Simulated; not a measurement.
**BP (F-43m): H_i (antibonding, by P), q = +1**

Aim: the structure, spin and electronic states of H_i (antibonding, by P) in BP (F-43m) with charge +1. The model is a cell of 54 host atoms with 1 H put in.

Main program and level: unnamed code; plane-wave PAW DFT, r2SCAN; relaxation and single points of a defect supercell at fixed charge in a uniform background.

## 1. Starting point

The cell holds 55 atoms: 27 B, 27 P and 1 H. Its edges and angles: a = 9.479 Å, b = 9.479 Å, c = 9.479 Å, α = 60.0°, β = 60.0°, γ = 60.0°. It derives from BP (space group F-43m). Nearest the centre at fractional (0.189, 0.523, 0.523): H55 at 0.00 Å, P10 at 1.41 Å, B17 at 1.98 Å, B33 at 1.98 Å, B29 at 1.98 Å, P46 at 2.17 Å, P4 at 2.17 Å, P8 at 2.17 Å. The cell carries charge +1.

Coordinates:

```xyz
55
Lattice="0.0000 6.7025 6.7025 6.7025 0.0000 6.7025 6.7025 6.7025 0.0000" Properties=species:S:1:pos:R:3 pbc="T T T"
B     0.0000    0.0000    0.0000
P     3.3512    3.3512    3.3512
B     2.2342    2.2342    0.0000
P     5.5854    5.5854    3.3512
B     4.4683    4.4683    0.0000
P     7.8196    7.8196    3.3512
B     2.2342    0.0000    2.2342
P     5.5854    3.3512    5.5854
B     4.4683    2.2342    2.2342
P     7.8196    5.5854    5.5854
B     6.7025    4.4683    2.2342
P    10.0537    7.8196    5.5854
B     4.4683    0.0000    4.4683
P     7.8196    3.3512    7.8196
B     6.7025    2.2342    4.4683
P    10.0537    5.5854    7.8196
B     8.9367    4.4683    4.4683
P    12.2879    7.8196    7.8196
B     0.0000    2.2342    2.2342
P     3.3512    5.5854    5.5854
B     2.2342    4.4683    2.2342
P     5.5854    7.8196    5.5854
B     4.4683    6.7025    2.2342
P     7.8196   10.0537    5.5854
B     2.2342    2.2342    4.4683
P     5.5854    5.5854    7.8196
B     4.4683    4.4683    4.4683
P     7.8196    7.8196    7.8196
B     6.7025    6.7025    4.4683
P    10.0537   10.0537    7.8196
B     4.4683    2.2342    6.7025
P     7.8196    5.5854   10.0537
B     6.7025    4.4683    6.7025
P    10.0537    7.8196   10.0537
B     8.9367    6.7025    6.7025
P    12.2879   10.0537   10.0537
B     0.0000    4.4683    4.4683
P     3.3512    7.8196    7.8196
B     2.2342    6.7025    4.4683
P     5.5854   10.0537    7.8196
B     4.4683    8.9367    4.4683
P     7.8196   12.2879    7.8196
B     2.2342    4.4683    6.7025
P     5.5854    7.8196   10.0537
B     4.4683    6.7025    6.7025
P     7.8196   10.0537   10.0537
B     6.7025    8.9367    6.7025
P    10.0537   12.2879   10.0537
B     4.4683    4.4683    8.9367
P     7.8196    7.8196   12.2879
B     6.7025    6.7025    8.9367
P    10.0537   10.0537   12.2879
B     8.9367    8.9367    8.9367
P    12.2879   12.2879   12.2879
H     7.0056    4.7714    4.7714
```

Known beforehand: the electronic dielectric constant, 9.31, and the static one, 9.42, computed on the host (DFPT, PBEsol, on the r2SCAN cell), and a cell off the functional's own equilibrium shifts the ionic part.

The relaxed host is scaled by −1.5 % along all axes; the dielectric constants are those of the unstrained host.

The cell's shortest repeat is 9.5 Å.

## 2. Relaxing the atoms, r2SCAN

Each atom starts 0.05 Å or so off its site in a random direction: a symmetric start keeps its symmetry, and would miss off-centre moves and Jahn–Teller distortions. Forces are taken on a 2×2×2 shifted mesh. The cell holds 1 electron fewer than the neutral one, with a uniform background that keeps it neutral on the whole.

File qp1.relax/input.yaml:

```yaml
crystal:
  lattice:
    - [0.0, 2.23416263, 2.23416263]
    - [2.23416263, 0.0, 2.23416263]
    - [2.23416263, 2.23416263, 0.0]
  atoms:
    - { symbol: B, position: [0.0, 0.0, 0.0] }
    - { symbol: P, position: [0.75, 0.75, 0.75] }
  supercell: [3, 3, 3]
  defects:
    - { interstitial: { symbol: H, position: [0.189277, 0.522611, 0.522611] } }
total_charge: 1
basis:
  ecutwfc: 500
  xc_grid: 2
hamiltonian:
  xc: r2scan
  pseudopotentials: { kind: paw, paw: { folder: soft_1 } }
kpoints:
  mp_grid: { grid: [2, 2, 2], shift: [0.5, 0.5, 0.5] }
scf:
  occupations: { method: fixed }
  max_iter: 60
output:
  forces: true
  charged_corrections: { epsilon: 9.31, static_epsilon: 9.42 }
relax:
  f_tol: 0.02
  max_steps: 80
  random_displacement: { amplitude: 0.05, seed: 8181 }
checkpoint:
  write: "../qp1.relax.run"
  compress: false
  write_wavefunctions: true
  write_every: 100000
```

The run is started by

```
$ dft run input.yaml --threads 4 --pin off --max-ram 7536MiB --backend cpu --events-out ev --progress --plain --runs-dir out
```

Numbers of over 12 decimals in the logs are rounded to 6 here.

Log:

```text
[... repeated set-up lines and file paths are left out, and long positions are rounded to six places ...]
Engine: dft, x86_64-unknown-linux-gnu
Pseudopotentials: kind: paw
Pseudopotential: B, paw, valence charge 3, recommended cutoff 500 eV (meta_gga), soft_1/B.paw
Pseudopotential: P, paw, valence charge 5, recommended cutoff 500 eV (meta_gga), soft_1/P.paw
Pseudopotential: H, paw, valence charge 1, recommended cutoff 500 eV (meta_gga), soft_1/H.paw
Functional definition: r2SCAN
  parameter k0 = 0.174
  parameter k1 = 0.065
  parameter a1 = 4.9479
  exchange = r2scan_x(k0 = k0, k1 = k1, a1 = a1)
  correlation = r2scan_c
Crystal: 55 atoms, lattice volume = 602.196 Å³
Basis set: ecut = 500 eV, 15353 PW (Γ), exchange–correlation on 144×144×144 points (8 copies of the dense FFT grid, shifted against one another)
Bands: 163, of which v1, the nominal top of the filled ones, is band 108 counted from 1 (107 counted from 0)
Symmetry: 1 space group operations
k-points: 4 of 8 (time reversal used)
Non-local potential: B, projectors of the file, l = 0: 2, l = 1: 2, l = 2: 1
Non-local potential: P, projectors of the file, l = 0: 2, l = 1: 2, l = 2: 1
Non-local potential: H, projectors of the file, l = 0: 2, l = 1: 1
PAW form: soft (Blöchl's): semilocal exchange-correlation on the pseudo side does not see the compensation charge
PAW frozen core: B, regenerated for the run's functional (the file was generated under x = pbe(κ = 0.804, μ = 0.219515), c = pbe(β = 0.066725))
PAW frozen core: P, regenerated for the run's functional (the file was generated under x = pbe(κ = 0.804, μ = 0.219515), c = pbe(β = 0.066725))
PAW one-centre angular grid: B, 302 points (default); XC on 223 of its mesh's 2233 points in the sphere
PAW one-centre angular grid: P, 302 points (default); XC on 160 Gauss nodes
PAW one-centre angular grid: H, 302 points (default); XC on 160 Gauss nodes
Initial density: superposition of atomic densities (chi_scale 0.1, normalization cell, long waves kept (reshape's long-wave potential 0.01 eV rms))
Initial wavefunctions: pseudopotential atomic-orbital guess
Functional: x = r2scan, c = r2scan; τ floored in thin density (d = 2e-4 eV/Å³)
SCF iter   1: F=—  HF=-24782.806882 eV  |F-HF|=—  |Δ(HF+E_count)|=         —  Δρ=9.34e-2  dr2=5.67e1  dr2_τ=6.51e0  ethr=3.10e-3  ⟨swp⟩=5.0  Hψ=2321  notcnv=0  defer=210
preconditioner: auto → Resta (q_TF=auto, 2.300 Å⁻¹)  ε∞=4.4  [insulator: Δε(μ)=0.367 eV  Ē_g=11.995 eV  n_scr=136 (ndim 8)  ℏωp=22.2 eV  f_vac=0.000  ε∞_Penn≈4.4]
SCF iter   2: F=—  HF=-24771.882274 eV  |F-HF|=—  |Δ(HF+E_count)|=    1.09e1  Δρ=4.61e-2  dr2=1.24e1  dr2_τ=2.76e-1  ethr=3.10e-3  ⟨swp⟩=3.0  Hψ=1149  notcnv=0  defer=210
SCF iter   3: F=—  HF=-24770.576263 eV  |F-HF|=—  |Δ(HF+E_count)|=    1.31e0  Δρ=9.37e-3  dr2=6.62e-1  dr2_τ=2.16e-2  ethr=3.10e-3  ⟨swp⟩=2.0  Hψ=792  notcnv=0  defer=210
SCF iter   4: F=—  HF=-24770.632735 eV  |F-HF|=—  |Δ(HF+E_count)|=   5.65e-2  Δρ=3.63e-3  dr2=2.17e-1  dr2_τ=4.94e-3  ethr=3.07e-4  ⟨swp⟩=4.0  Hψ=889  notcnv=0  defer=212
SCF iter   5: F=—  HF=-24770.602268 eV  |F-HF|=—  |Δ(HF+E_count)|=   3.05e-2  Δρ=1.43e-3  dr2=1.31e-2  dr2_τ=4.39e-4  ethr=1.01e-4  ⟨swp⟩=3.0  Hψ=698  notcnv=0  defer=212
SCF iter   6: F=—  HF=-24770.604889 eV  |F-HF|=—  |Δ(HF+E_count)|=   2.62e-3  Δρ=9.41e-4  dr2=1.32e-2  dr2_τ=1.48e-4  ethr=6.05e-6  ⟨swp⟩=3.2  Hψ=852  notcnv=0  defer=212
SCF iter   7: F=—  HF=-24770.603731 eV  |F-HF|=—  |Δ(HF+E_count)|=   1.16e-3  Δρ=2.29e-4  dr2=8.27e-4  dr2_τ=8.08e-6  ethr=6.05e-6  ⟨swp⟩=2.0  Hψ=521  notcnv=0  defer=212
SCF iter   8: F=—  HF=-24770.603467 eV  |F-HF|=—  |Δ(HF+E_count)|=   2.64e-4  Δρ=6.80e-5  dr2=6.51e-5  dr2_τ=5.61e-7  ethr=3.83e-7  ⟨swp⟩=2.0  Hψ=627  notcnv=0  defer=212
SCF iter   9: F=-24770.603462 eV  HF=-24770.603463 eV  |F-HF|=1.00e-6  |Δ(HF+E_count)|=   4.48e-6  Δρ=1.69e-5  dr2=1.85e-6  dr2_τ=4.77e-8  ethr=4.63e-9  ⟨swp⟩=5.2  Hψ=2060  notcnv=0
SCF 1 converged in 9 iterations: F = -24770.603462 eV  dr2 = 1.85e-6
  greatest PAW one-centre occupation: 0.769 electrons in one spin orbital (limit 2), on the P atom at site 3 (counted from 0), in its partial waves of l = 0
relax step   1: F+E_penalty+E_count = -24770.60346173 eV  Δ(F+E_penalty+E_count) = +0.000e0 eV  max|allowed force component| = 1.886e0 eV/Å  Δτ_max = 0.0000 Å  (9 SCF iters, dr2 threshold 1.00e-5 eV, accepted)
[... the SCF cycles and remarks between the steps are left out from here to the last step ...]
relax step   2: F+E_penalty+E_count = -24772.04131288 eV  Δ(F+E_penalty+E_count) = -1.438e0 eV  max|allowed force component| = 9.953e-1 eV/Å  Δτ_max = 0.0594 Å  (6 SCF iters, dr2 threshold 1.00e-4 eV, accepted)
relax step   3: F+E_penalty+E_count = -24772.60737887 eV  Δ(F+E_penalty+E_count) = -5.661e-1 eV  max|allowed force component| = 1.157e0 eV/Å  Δτ_max = 0.2000 Å  (5 SCF iters, dr2 threshold 6.19e-5 eV, accepted)
relax step   4: F+E_penalty+E_count = -24773.06015095 eV  Δ(F+E_penalty+E_count) = -4.528e-1 eV  max|allowed force component| = 1.829e0 eV/Å  Δτ_max = 0.1978 Å  (5 SCF iters, dr2 threshold 1.00e-4 eV, accepted)
relax step   5: F+E_penalty+E_count = -24773.44155287 eV  Δ(F+E_penalty+E_count) = -3.814e-1 eV  max|allowed force component| = 9.563e-1 eV/Å  Δτ_max = 0.1954 Å  (4 SCF iters, dr2 threshold 1.00e-4 eV, accepted)
relax step   6: F+E_penalty+E_count = -24773.59790449 eV  Δ(F+E_penalty+E_count) = -1.564e-1 eV  max|allowed force component| = 1.799e-1 eV/Å  Δτ_max = 0.2000 Å  (4 SCF iters, dr2 threshold 1.00e-4 eV, accepted)
relax step   7: F+E_penalty+E_count = -24773.61352794 eV  Δ(F+E_penalty+E_count) = -1.562e-2 eV  max|allowed force component| = 1.082e-1 eV/Å  Δτ_max = 0.0613 Å  (5 SCF iters, dr2 threshold 2.02e-6 eV, accepted)
relax step   8: F+E_penalty+E_count = -24773.60078014 eV  Δ(F+E_penalty+E_count) = +1.275e-2 eV  max|allowed force component| = 5.969e-1 eV/Å  Δτ_max = 0.1957 Å  (6 SCF iters, dr2 threshold 7.32e-7 eV, rejected (line search))
relax step   9: F+E_penalty+E_count = -24773.63029129 eV  Δ(F+E_penalty+E_count) = -1.676e-2 eV  max|allowed force component| = 9.629e-2 eV/Å  Δτ_max = 0.0979 Å  (6 SCF iters, accepted)
relax step  10: F+E_penalty+E_count = -24773.62907690 eV  Δ(F+E_penalty+E_count) = +1.214e-3 eV  max|allowed force component| = 2.202e-1 eV/Å  Δτ_max = 0.0976 Å  (5 SCF iters, dr2 threshold 3.35e-6 eV, rejected (line search))
relax step  11: F+E_penalty+E_count = -24773.63446449 eV  Δ(F+E_penalty+E_count) = -4.173e-3 eV  max|allowed force component| = 2.331e-2 eV/Å  Δτ_max = 0.0488 Å  (5 SCF iters, accepted)
SCF iter   1: F=—  HF=-24773.634839 eV  |F-HF|=—  |Δ(HF+E_count)|=         —  Δρ=3.86e-4  dr2=5.95e-4  dr2_τ=1.46e-4  ethr=3.38e-6  ⟨swp⟩=6.0  Hψ=1313  notcnv=0  defer=212
SCF iter   2: F=—  HF=-24773.634921 eV  |F-HF|=—  |Δ(HF+E_count)|=   8.13e-5  Δρ=2.13e-4  dr2=1.53e-4  dr2_τ=3.82e-6  ethr=2.75e-7  ⟨swp⟩=2.0  Hψ=956  notcnv=0  defer=212
SCF iter   3: F=—  HF=-24773.634932 eV  |F-HF|=—  |Δ(HF+E_count)|=   1.08e-5  Δρ=2.12e-5  dr2=1.75e-6  dr2_τ=1.24e-7  ethr=7.09e-8  ⟨swp⟩=2.0  Hψ=865  notcnv=0  defer=211
SCF iter   4: F=—  HF=-24773.634726 eV  |F-HF|=—  |Δ(HF+E_count)|=   2.05e-4  Δρ=4.34e-6  dr2=9.41e-8  dr2_τ=4.40e-9  ethr=4.63e-11  ⟨swp⟩=6.0  Hψ=2301  notcnv=0
SCF iter   5: F=-24773.634726 eV  HF=-24773.634726 eV  |F-HF|=9.90e-10  |Δ(HF+E_count)|=   4.91e-8  Δρ=9.10e-7  dr2=5.52e-9  dr2_τ=4.06e-10  ethr=4.35e-11  ⟨swp⟩=2.5  Hψ=1898  notcnv=0
SCF 12 converged in 5 iterations: F = -24773.634726 eV  dr2 = 5.52e-9
relax step  12: F+E_penalty+E_count = -24773.63472648 eV  Δ(F+E_penalty+E_count) = -2.620e-4 eV  max|allowed force component| = 2.957e-3 eV/Å  Δτ_max = 0.0144 Å  (5 SCF iters, accepted)
NSCF: frozen V_eff on 4 k-points
the band table was solved once a step of the walk had ended and its energy, with any forces and stress, was formed, with the checks that follow a solve (3873 applications of the Hamiltonian). They found nothing against the state; [...]
iter 1 solved again at ethr=2.56e-12 eV; its pass at ethr=3.10e-3 eV (dr2=5.53e-9 eV) is discarded
SCF iter   1: F=—  HF=-24773.634726 eV  |F-HF|=—  |Δ(HF+E_count)|=         —  Δρ=9.10e-7  dr2=5.54e-9  dr2_τ=4.07e-10  ethr=2.56e-12  ⟨swp⟩=1.0  Hψ=1820  notcnv=0
SCF iter   2: F=-24773.634726 eV  HF=-24773.634726 eV  |F-HF|=9.86e-10  |Δ(HF+E_count)|=   1.43e-9  Δρ=5.46e-7  dr2=1.63e-9  dr2_τ=3.43e-11  ethr=2.56e-12  ⟨swp⟩=3.0  Hψ=1136  notcnv=0
SCF 13 converged in 2 iterations: F = -24773.634726 eV  dr2 = 1.63e-9
NSCF: frozen V_eff on 4 k-points
the band table was solved once a step of the walk had ended and its energy, with any forces and stress, was formed, with the checks that follow a solve (2430 applications of the Hamiltonian). They found nothing against the state; [...]
SCF converged after 2 iterations
Free energy (F): -24773.634726 eV
Harris-Foulkes:  -24773.634726 eV  (|F-HF|=9.86e-10)
Internal energy: -24773.634726 eV  (E = F + TS)
E sigma→0 (E₀):  -24773.634726 eV
Fermi energy:    9.612242 eV
--- Per-component energies (eV) ---
  E_band       = 605.022623
  E_kinetic    = 3327.101521
  E_local      = -1554.628987  (includes V_loc(G=0)·N_el)
  E_nonlocal   = 1053.099410
  E_hartree    = 449.512548
  E_xc         = -2763.473789
  E_vxc        = -2974.976438  (∫ρ·V_xc dr)
  E_paw        = -17435.308900  (= ΣΔE_a)
  E_vpaw       = -279.437407  (= ΣTr[D̂ρ^β])
  E_aug_tail   = -0.000068  (compensation charges beyond the density's cutoff)
  E_vtau       = 134.839564  (kinetic-family band-sum trace: ∫τ·v_τ [+ j·A + Jᵃ·Aᵃ] dr)
  E_ewald      = -7846.985780
  E_core_change = -2.950681  (= ΣΔE_core)
  E_smearing   = -0.000000  (= −TS)
  E_closure    = 0.000000  (closes the sum)
  E_deformation_potential = 17.051497  (in the stress; not in F)
  Σ components = -24773.634726   (vs F -24773.634726, Δ=0.00e0)
--- Forces (eV/Å), atoms counted from 1 ---
  atom   1  B      0.00055260    -0.00069459     0.00030718
  atom   2  P     -0.00122459    -0.00028673     0.00087820
  [... 1 atom left out ...]
  atom   4  P      0.00015346    -0.00087856    -0.00038183
  [... 3 atoms left out ...]
  atom   8  P     -0.00071723    -0.00122344     0.00028172
  [... 1 atom left out ...]
  atom  10  P     -0.00155688    -0.00273663    -0.00031637
  atom  11  B      0.00034095     0.00057161     0.00097730
  [... 3 atoms left out ...]
  atom  15  B      0.00013284     0.00002157     0.00002771
  [... 1 atom left out ...]
  atom  17  B      0.00086441     0.00138604    -0.00030030
  [... 11 atoms left out ...]
  atom  29  B      0.00111491     0.00154659    -0.00001407
  [... 3 atoms left out ...]
  atom  33  B      0.00003017     0.00030207    -0.00018794
  [... 12 atoms left out ...]
  atom  46  P     -0.00090203    -0.00040688    -0.00006143
  [... 8 atoms left out ...]
  atom  55  H      0.00129651     0.00214920     0.00036504
  max |Σ_I F_I| component: 4.32e-3 eV/Å
--- Charged-cell corrections in eV (Makov–Payne, q = +1.000 e, ε = 9.420) ---
  F (periodic)     = -24773.634726  (uncorrected; the corrections below are reported, never added to it)
  E_corr1          = +0.261415  (monopole, q²α_M/2εL)
  F Makov-Payne    = -24773.373311  (F + E_corr1; no measured alignment; for a localised charge, not one spread in a band: unchecked)
  no potential alignment in this run, which stands beside a crystal: run the host's input off dft write-host-input, and read the two finished runs by dft place-levels (neither reads a slab, a wire or a sheet, whose cell leaves a vacuum)
--- Band table (eV) ---
  k-point 0: bands = ["-6.8171", "-5.7772", "-5.2771", "-5.0093", [... 155 left out ...] "16.3613", "16.4419", "16.4592", "17.4182"]
  k-point 1: bands = ["-6.5051", "-6.0880", "-5.7296", "-5.3494", [... 155 left out ...] "16.4704", "16.5073", "16.5181", "16.6337"]
  [... further k-points left out ...]
--- Relaxed structure (12 steps of the walk, 10 accepted, 0 SCFs on fresh bases) ---
  F+E_penalty+E_count = -24773.63472648 eV   max|allowed force component| = 2.957e-3 eV/Å
  atoms:
    - { symbol: B, position: [-0.001390, -0.001006, 0.001156] }
    - { symbol: P, position: [0.248319, 0.248955, 0.251658] }
    [... 1 atom left out ...]
    - { symbol: P, position: [0.247999, 0.250585, 0.584155] }
    [... 3 atoms left out ...]
    - { symbol: P, position: [0.249254, 0.582713, 0.239188] }
    [... 1 atom left out ...]
    - { symbol: P, position: [0.239316, 0.572746, 0.615138] }
    - { symbol: B, position: [-0.001322, 0.332159, 0.668541] }
    [... 3 atoms left out ...]
    - { symbol: B, position: [-0.000489, 0.666361, 0.333380] }
    [... 1 atom left out ...]
    - { symbol: B, position: [-0.006681, 0.665752, 0.674322] }
    [... 11 atoms left out ...]
    - { symbol: B, position: [0.332364, 0.326890, 0.674083] }
    [... 3 atoms left out ...]
    - { symbol: B, position: [0.340197, 0.673765, 0.310089] }
    [... 12 atoms left out ...]
    - { symbol: P, position: [0.917056, 0.581472, 0.584225] }
    [... 8 atoms left out ...]
    - { symbol: H, position: [0.250958, 0.587207, 0.443731] }
```

Elapsed: 77 s, on 4 threads of AMD EPYC 9R45, shared host; peak memory 3 GiB; 4.9 min of CPU time.

Relaxation path:

```csv
step,energy less that of the first step (eV),largest force component (eV/Å)
1,0.0000,1.8857
2,-1.4379,0.9953
3,-2.0039,1.1568
4,-2.4567,1.8290
5,-2.8381,0.9563
6,-2.9944,0.1799
7,-3.0101,0.1082
8,-2.9973,0.5969
9,-3.0268,0.0963
10,-3.0256,0.2202
11,-3.0310,0.0233
12,-3.0313,0.0030
```

Relaxation steps 8, 10 were tried and not accepted.

The atoms that moved most (Å, from the sites as typed, ahead of the random displacement):

```csv
atom,dx,dy,dz,length
H55,-0.096,-0.114,0.848,0.861
P10,0.142,0.143,-0.141,0.246
B33,-0.108,-0.109,0.095,0.181
P8,-0.077,-0.076,-0.008,0.109
B17,0.045,0.008,-0.049,0.067
B29,0.006,0.044,-0.048,0.066
B31,-0.043,-0.043,0.019,0.064
P48,0.027,0.014,-0.046,0.055
```

The largest force component ends at 0.0030 eV/Å, within the tolerance of 0.02 eV/Å. The energy fell by 3.03 eV, counted from the randomly displaced start.

Neighbours of H55 at the end:

```csv
atom,distance (Å)
B33,1.256
P10,1.511
P8,1.969
B17,2.401
B29,2.418
B15,2.694
B27,2.709
P14,2.725
P26,2.739
P46,2.771
```

Among the atoms that came to bonding distance: B33–H55 1.26 Å (from 1.98).

[end of part 1 of 2]

[Logs are printed without paths, hosts, clocks, repeated set-up lines and the standing remarks that a program may print on its own settings, such as how far it seeks lower states.]

[Hosts, paths, dates, database ids (printed as entryN), source tags and the programs' standing remarks are cut or masked in the printed files.]

[A defect's name tells the site on which it was built; relaxed atoms can leave that site.]

[For some hosts the program warned that the k-mesh of the response run may be too coarse for force constants and the static dielectric constant; such warnings are not shown here.]
